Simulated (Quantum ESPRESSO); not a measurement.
## Bands by layer and vacuum level of monolayer T-CdI2

Aim: the bands that angle-resolved photoemission would see on monolayer T-CdI2, and the vacuum level. Spin–orbit coupling is left out of the bands unless a step names it.

Method: DFT, PBEsol, plane waves, ultrasoft GBRV pseudopotentials, scalar-relativistic, in Quantum ESPRESSO 7.5.

Report form: the programs' logs are mostly left out.

## Step 1: The structure

The structure is trigonal, space group P-3m1 (No. 164). The conventional cell has a = 4.244 Å, b = 4.244 Å, c = 6.859 Å, α = 90.00°, β = 90.00°, γ = 120.00°. I has 3 Cd at 2.99 Å nearest. Nearest to Cd lie 6 I at 2.99 Å. Farther neighbours and most contacts between anions are not listed.

## Step 2: The crystal that the slab is cut from

The crystal itself, as given and without relaxation, is the reference for what the surface changes.

Contents of scf.in:

```
&control
  calculation = 'scf'
  prefix = 'pes'
  outdir = './tmp'
  pseudo_dir = './pp'
  tprnfor = .true.
  tstress = .true.
/
&system
  ibrav = 0
  nat = 3
  ntyp = 2
  ecutwfc = 40.0
  ecutrho = 200.0
  occupations = 'smearing'
  nbnd = 17
  smearing = 'fd'
  degauss = 0.00147
/
&electrons
  conv_thr = 1.8e-08
  mixing_beta = 0.5
  electron_maxstep = 120
/
ATOMIC_SPECIES
I 126.9045 i_pbesol_v1.uspp.F.UPF
Cd 112.4140 cd_pbesol_v1.uspp.F.UPF
CELL_PARAMETERS angstrom
 4.244000000 0.000000000 0.000000000
 -2.122000000 3.675411814 0.000000000
 0.000000000 0.000000000 6.859000000
ATOMIC_POSITIONS crystal
I 0.666666667 0.333333333 0.750800000
I 0.333333333 0.666666667 0.249200000
Cd 0.000000000 0.000000000 0.000000000
K_POINTS automatic
6 6 4 0 0 0
```

Command:

```bash
$ OMP_NUM_THREADS=1 mpirun -n 4 pw.x -nk 4 -in scf.in > scf.out
```

Run time: 18 s. Hardware: 4 MPI ranks of Intel Xeon at 2.50GHz (Skylake/Cascade Lake), shared host.

Numbers from this step:

* free energy: -3331.5463 eV
* Fermi energy: 5.272 eV
* pressure: -0.341 GPa
* gap on the k-mesh: 2.306 eV

At this level the gap is 2.31 eV on the k-mesh of the self-consistent run, which can miss the band edges.

## Step 3: Relaxing the atoms

System of this step: CdI2. The cell holds 3 atoms: 2 I and 1 Cd. Cell: a = 4.244 Å, b = 4.244 Å, c = 18.419 Å, α = 90.0°, β = 90.0°, γ = 120.0°. It derives from CdI2. How the cell was made: sheets cut from a layered crystal; 1 sheet. Regions: L1, 1 atom (1 I); L2, 1 atom (1 Cd); L3, 1 atom (1 I). Vacuum lies along c.

Levels and vacuum steps follow bond lengths, so the atoms are relaxed first. A dispersion term is on.

Contents of relax.in:

```
&control
  calculation = 'relax'
  prefix = 'pes'
  outdir = './tmp'
  pseudo_dir = './pp'
  tprnfor = .true.
  nstep = 45
  forc_conv_thr = 0.00117
/
&system
  ibrav = 0
  nat = 3
  ntyp = 2
  ecutwfc = 40.0
  ecutrho = 200.0
  occupations = 'smearing'
  nbnd = 21
  smearing = 'fd'
  degauss = 0.00147
  vdw_corr = 'dft-d3'
  dftd3_version = 4
/
&electrons
  conv_thr = 1.8e-08
  mixing_beta = 0.3
  electron_maxstep = 120
  mixing_mode = 'local-TF'
/
&ions
/
ATOMIC_SPECIES
I 126.9045 i_pbesol_v1.uspp.F.UPF
Cd 112.4140 cd_pbesol_v1.uspp.F.UPF
CELL_PARAMETERS angstrom
 4.244000000 0.000000000 0.000000000
 -2.122000000 3.675411814 0.000000000
 0.000000000 0.000000000 18.418525600
ATOMIC_POSITIONS crystal
I 0.333333333 0.666666667 0.592801283
Cd 0.000000000 0.000000000 0.500000000
I 0.666666667 0.333333333 0.407198717
K_POINTS automatic
6 6 1 0 0 0
```

Command:

```bash
$ OMP_NUM_THREADS=1 mpirun -n 4 pw.x -nk 4 -in relax.in > relax.out
```

The job ended after 3.4 min (4 MPI ranks; 13 min of CPU time).

The steps of the relaxation:

| step | energy less that of the first step (eV) | largest force (eV/Å) |
| --- | --- | --- |
| 1 | 0.0000 | 0.1148 |
| 2 | -0.0005 | 0.1036 |
| 3 | -0.0010 | 0.0906 |
| 4 | -0.0017 | 0.0710 |
| 5 | -0.0023 | 0.0413 |
| 6 | -0.0027 | 0.0006 |

The atoms that moved most (Å):

| atom | dx | dy | dz | length |
| --- | --- | --- | --- | --- |
| I1 | 0.000 | 0.000 | -0.023 | 0.023 |
| I3 | 0.000 | 0.000 | 0.023 | 0.023 |

The relaxed structure:

```xyz
3
Lattice="4.2440 0.0000 0.0000 -2.1220 3.6754 0.0000 0.0000 0.0000 18.4185" Properties=species:S:1:pos:R:3
I     0.0000    2.4503   10.8957
Cd    0.0000    0.0000    9.2093
I     2.1220    1.2251    7.5228
```

Numbers from this step:

```yaml
free_energy: -3332.1347 eV
fermi_energy: -1.665 eV
gap_on_the_k_mesh: 2.482 eV
```

The relaxation ends 0.9 meV an atom lower, with a largest force of 6.3e-4 eV/Å.

## Step 4: Self-consistent run

The self-consistent run comes first.

Contents of scf.in:

```
&control
  calculation = 'scf'
  prefix = 'pes'
  outdir = './tmp'
  pseudo_dir = './pp'
  tprnfor = .true.
/
&system
  ibrav = 0
  nat = 3
  ntyp = 2
  ecutwfc = 40.0
  ecutrho = 200.0
  occupations = 'smearing'
  nbnd = 21
  smearing = 'fd'
  degauss = 0.00147
/
&electrons
  conv_thr = 1.8e-08
  mixing_beta = 0.3
  electron_maxstep = 120
  mixing_mode = 'local-TF'
/
ATOMIC_SPECIES
I 126.9045 i_pbesol_v1.uspp.F.UPF
Cd 112.4140 cd_pbesol_v1.uspp.F.UPF
CELL_PARAMETERS angstrom
 4.244000150 0.000000000 0.000000000
 -2.122000080 3.675410230 0.000000000
 0.000000000 0.000000000 18.418527770
ATOMIC_POSITIONS crystal
I 0.333333330 0.666666670 0.591561480
Cd 0.000000000 0.000000000 0.500000000
I 0.666666670 0.333333330 0.408438520
K_POINTS automatic
6 6 1 0 0 0
```

Command:

```bash
$ OMP_NUM_THREADS=1 mpirun -n 4 pw.x -nk 4 -in scf.in > scf.out
```

It took 67 s on 4 MPI ranks; 4.3 min of CPU time.

This step gave:

```
free energy : -3331.5154 eV
```

## Step 5: Planar potential and vacuum level

pp.x writes the bare plus Hartree potential and average.x takes its planar mean, whose flat part in the vacuum is the vacuum level.

Contents of pp.in:

```
&inputpp
  prefix = 'pes'
  outdir = './tmp'
  filplot = 'v.dat'
  plot_num = 11
/
```

Contents of average.in:

```
1
v.dat
1.0
400
3
3.779
```

Command:

```bash
$ OMP_NUM_THREADS=1 pp.x -in pp.in > pp.out
$ OMP_NUM_THREADS=1 average.x < average.in > average.out
```

Run time: 8 s. Hardware: 1 MPI rank.

Numbers from this step:

```
ionisation potential, upper face                                    : 6.339 eV
upper vacuum level less the lowest empty level (Kohn–Sham affinity) : 3.857 eV
ionisation potential, lower face                                    : 6.339 eV
```

From the valence-band maximum. Planar mean, electrostatic potential against z:

z (Å), planar mean, electrostatic potential (eV) and a bar from the least value:
```
      0.0        6.3 ##############################
      0.5        6.3 ##############################
      1.0        6.3 ##############################
      1.5        6.3 ##############################
      2.0        6.3 ##############################
      2.5        6.3 ##############################
      3.0        6.3 ##############################
      3.5        6.3 ##############################
      4.0        6.3 ##############################
      4.5        6.3 ##############################
      5.0        6.3 ##############################
      5.5        6.2 ##############################
      6.0        5.8 #############################
      6.5        3.8 #########################
      7.0       -3.8 ###########
      7.5      -10.1 
      8.0       -5.9 ########
      8.5       -1.5 ################
      9.0       -3.5 ############
      9.5       -3.2 ############
     10.0       -1.6 ################
     10.5       -7.1 #####
     11.0       -9.7 #
     11.5       -2.3 ##############
     12.0        4.4 ##########################
     12.5        5.9 #############################
     13.0        6.2 ##############################
     13.5        6.3 ##############################
     14.0        6.3 ##############################
     14.5        6.3 ##############################
     15.0        6.3 ##############################
     15.5        6.3 ##############################
     16.0        6.3 ##############################
     16.5        6.3 ##############################
     17.0        6.3 ##############################
     17.5        6.3 ##############################
     18.0        6.3 ##############################
```

(Continued in part 2 of 2.)

[Logs are printed without paths, hosts, clocks, repeated set-up lines and the standing remarks that a program may print on its own settings, such as how far it seeks lower states.]

[Hosts, paths, dates, database ids (printed as entryN), source tags and the programs' standing remarks are cut or masked in the printed files.]

[Maps of the electrostatic potential energy from the unnamed code leave out the sawtooth potential of an applied field or a dipole correction, so their vacuum need not be flat; work functions include it.]
